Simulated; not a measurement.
# Cost against accuracy in the optics of ZnGeP2, part 2 of 2

How far do the settings move the optical read-outs of ZnGeP2? The cell comes from an older database entry, whose edges can differ from later determinations, mostly by under a per cent.

DFT, PBE, plane-wave PAW, default files, scalar-relativistic, independent-particle optical response without local fields.

So far. Step 5 (Scissors of 1.2 eV): ε∞ goes from 12.2 to 9.59, the least direct gap goes from 1.49 to 2.69 eV, the onset goes from 1.62 to 2.76 eV and the main peak goes from 4.43 to 5.63 eV, at about the same cost.

The database entry behind the starting cell differs from later determinations by our own check (c about 0.5 % long), so it need not match the best structure at ambient conditions.

## 6. Scissors of 1.6 eV (continued)

The runs together, line E ∥ x or y. Im ε, E ∥ x or y against photon energy; read off at these points:

| photon energy (eV) | base run | scissors of 1.6 eV |
| --- | --- | --- |
| 1.0 | 0 | 0 |
| 1.5 | 0.110 | 0 |
| 2.0 | 1.87 | 0 |
| 2.5 | 14.0 | 0 |
| 3.0 | 11.5 | 0.00760 |
| 3.5 | 12.7 | 1.36 |
| 4.0 | 18.3 | 13.8 |
| 4.5 | 19.5 | 11.6 |
| 5.0 | 14.7 | 13.0 |
| 5.5 | 13.7 | 18.0 |
| 6.0 | 8.95 | 19.7 |
| 6.5 | 7.00 | 14.7 |
| 7.0 | 5.28 | 15.1 |
| 7.5 | 3.68 | 9.49 |
| 8.0 | 3.04 | 7.34 |
| 8.5 | 2.80 | 5.68 |
| 9.0 | 2.26 | 4.00 |
| 9.5 | 1.95 | 3.13 |
| 10.0 | 1.62 | 2.91 |
| 10.5 | 1.37 | 2.32 |
| 11.0 | 1.06 | 1.96 |
| 11.5 | 0.900 | 1.69 |
| 12.0 | 0.780 | 1.41 |
| 12.5 | 0.726 | 1.10 |
| 13.0 | 0.551 | 0.940 |
| 13.5 | 0.476 | 0.820 |
| 14.0 | 0.421 | 0.743 |

ε∞ goes from 12.2 to 8.98, the least direct gap goes from 1.49 to 3.09 eV, the onset goes from 1.62 to 3.15 eV and the main peak goes from 4.43 to 6.03 eV, at about the same cost.

## 7. Scissors of 2 eV

The input, input.yaml:

```yaml
crystal:
  lattice:
    - [-2.73, 2.73, 5.38]
    - [2.73, -2.73, 5.38]
    - [2.73, 2.73, -5.38]
  atoms:
    - { symbol: Ge, position: [0.25, 0.75, 0.5] }
    - { symbol: Ge, position: [0.5, 0.5, 0.0] }
    - { symbol: Zn, position: [0.75, 0.25, 0.5] }
    - { symbol: Zn, position: [0.0, 0.0, 0.0] }
    - { symbol: P, position: [0.139, 0.625, 0.014] }
    - { symbol: P, position: [0.875, 0.861, 0.486] }
    - { symbol: P, position: [0.611, 0.125, 0.986] }
    - { symbol: P, position: [0.375, 0.389, 0.514] }
kpoints:
  mp_grid: { grid: [6, 6, 6] }
scf:
  occupations: { method: fixed }
hamiltonian:
  xc: pbe
  pseudopotentials: { kind: paw }
output:
  optics:
    e_range: [0, 14]
    de: 0.05
    sigma: 0.1
    scissors: 2.0
    nscf_kmesh: { grid: [6, 6, 6] }
    bands: { spectra_wanted_up_to: 14 }
```

The run is started by

```
dft run input.yaml --threads 4 --pin off --max-ram 8192MiB --backend cpu --events-out ev --progress --plain --runs-dir out
```

Numbers of over 12 decimals in the logs are rounded to 6 here.

What it wrote:

```text
[...]
Crystal: 8 atoms, lattice volume = 160.386 Å³
Basis set: ecut = 420 eV, 3081 PW (Γ)
Bands: 44, of which v1, the nominal top of the filled ones, is band 36 counted from 1 (35 counted from 0)
[...]
k-points: 30 of 216 (time reversal used)
[...]
SCF 1 converged in 10 iterations: F = -18252.489875 eV  dr2 = 4.39e-12
[...]
SCF converged after 10 iterations
Free energy (F): -18252.489875 eV
[...]
Fermi energy:    7.242973 eV
[...]
(head of the table of spectra)
# eps_inf(xx yy zz) = 8.398699 8.398699 8.586055
# eps_inf_bands = all
# eps_inf_summed_bands(xx yy zz) = 8.333323 8.333323 8.520563
# eps_inf_completed(xx yy zz) = 8.398699 8.398699 8.586055
# k_sum = mesh_cells
# eps2_relative_error = 0.0008
# eps_inf_relative_error = 0.0039
# f_sum_n_eff(xx yy zz) = 32.534021 32.534021 32.525949 of n_electrons = 72.000000
# f_sum_n_eff_momentum_only(xx yy zz) = 33.480109 33.480109 33.433659
# n_bands = 82
# n_bands_set_by = photon_energy
# valid_up_to_ev = 20.495120
# evaluated_top_ev = 47.750000
# all_electron_strengths = true
# band_completion = completed
# lanczos_steps = 7
# wanted_up_to_ev = 14.000000
# change_inside_cells = 0.0001 (estimated)
```

It took 2.2 min on 4 threads of Intel Xeon at 2.50GHz (Skylake/Cascade Lake), shared host; peak memory 1.8 GiB; 7.8 min of CPU time.

This step gave:

- electronic dielectric constant ε∞, mean over x, y and z (by symmetry where fewer were run): 8.461
- absorption onset, first axis (α over 10⁴ cm⁻¹, or the direct gap if that lies higher): 3.535 eV
- main peak of Im epsilon, first axis: 6.432 eV
- photocurrent from vertical transitions in a film 500 nm thick on a perfect mirror (two passes), AM1.5G, no front reflection, all carriers collected: 0.3958 mA/cm²
- least direct gap on the mesh: 3.485 eV
- bands summed: 82
- spectra valid up to: 20.50 eV
- electrons in the f-sum: 32.53

The runs together, line E ∥ x or y. Im ε, E ∥ x or y against photon energy; read off at these points:

| photon energy (eV) | base run | scissors of 2 eV |
| --- | --- | --- |
| 1.0 | 0 | 0 |
| 1.5 | 0.110 | 0 |
| 2.0 | 1.87 | 0 |
| 2.5 | 14.0 | 0 |
| 3.0 | 11.5 | 0 |
| 3.5 | 12.7 | 0.110 |
| 4.0 | 18.3 | 1.87 |
| 4.5 | 19.5 | 14.0 |
| 5.0 | 14.7 | 11.5 |
| 5.5 | 13.7 | 12.7 |
| 6.0 | 8.95 | 18.3 |
| 6.5 | 7.00 | 19.5 |
| 7.0 | 5.28 | 14.7 |
| 7.5 | 3.68 | 13.7 |
| 8.0 | 3.04 | 8.95 |
| 8.5 | 2.80 | 7.00 |
| 9.0 | 2.26 | 5.29 |
| 9.5 | 1.95 | 3.68 |
| 10.0 | 1.62 | 3.04 |
| 10.5 | 1.37 | 2.80 |
| 11.0 | 1.06 | 2.26 |
| 11.5 | 0.900 | 1.95 |
| 12.0 | 0.780 | 1.62 |
| 12.5 | 0.726 | 1.37 |
| 13.0 | 0.551 | 1.06 |
| 13.5 | 0.476 | 0.900 |
| 14.0 | 0.421 | 0.780 |

ε∞ goes from 12.2 to 8.46, the least direct gap goes from 1.49 to 3.49 eV, the onset goes from 1.62 to 3.54 eV and the main peak goes from 4.43 to 6.43 eV, at about the same cost.

## 8. Runs side by side

Times are for 4 threads of Intel Xeon at 2.50GHz (Skylake/Cascade Lake), shared host. The series side by side:

| no. | run | least direct gap on the mesh (eV) | absorption onset, first axis (α over 10⁴ cm⁻¹, or the direct gap if that lies higher) (eV) | electronic dielectric constant ε∞, mean over x, y and z (by symmetry where fewer were run) | main peak of Im epsilon, first axis (eV) | time | memory (GiB) |
| --- | --- | --- | --- | --- | --- | --- | --- |
| 1 | spectrum | 1.485 | 1.618 | 12.23 | 4.432 | 2.2 min | 1.9 |
| 2 | scissors of 0.4 eV | 1.885 | 1.990 | 11.17 | 4.832 | 2.2 min | 1.9 |
| 3 | scissors of 0.8 eV | 2.285 | 2.370 | 10.30 | 5.232 | 2.1 min | 1.9 |
| 4 | scissors of 1.2 eV | 2.685 | 2.757 | 9.587 | 5.632 | 2.2 min | 1.9 |
| 5 | scissors of 1.6 eV | 3.085 | 3.146 | 8.981 | 6.032 | 2.1 min | 1.9 |
| 6 | scissors of 2 eV | 3.485 | 3.535 | 8.461 | 6.432 | 2.2 min | 1.8 |

## 9. Outcome

| Item | Value |
| --- | --- |
| electronic dielectric constant ε∞, mean over x, y and z (by symmetry where fewer were run) (independent particles) | 12.2 |
| absorption onset, first axis (α over 10⁴ cm⁻¹, or the direct gap if that lies higher) | 1.62 eV |
| main peak of Im epsilon, first axis | 4.43 eV |
| photocurrent from vertical transitions in a film 500 nm thick on a perfect mirror (two passes), AM1.5G, no front reflection, all carriers collected | 25.4 mA/cm² |

ε∞ moves most in “scissors of 2 eV” (-31 %), “scissors of 1.6 eV” (-27 %) and “scissors of 1.2 eV” (-22 %). The absorption coefficient passes 10⁴ cm⁻¹ at 1.62 eV, in the infrared, so it absorbs across the visible. Across the runs of step 8 the least direct gap on the mesh runs from 1.49 eV (spectrum) to 3.49 eV (scissors of 2 eV). Excitons and phonon-assisted transitions are missing, and so are local fields; PBE gaps are as a rule too small, which pulls the onset down and ε∞ up. In the base run ε includes the program's bounded estimate of what the bands above those summed add.

[Logs are printed without paths, hosts, clocks, repeated set-up lines and the standing remarks that a program may print on its own settings, such as how far it seeks lower states.]

[Hosts, paths, dates, database ids (printed as entryN), source tags and the programs' standing remarks are cut or masked in the printed files.]
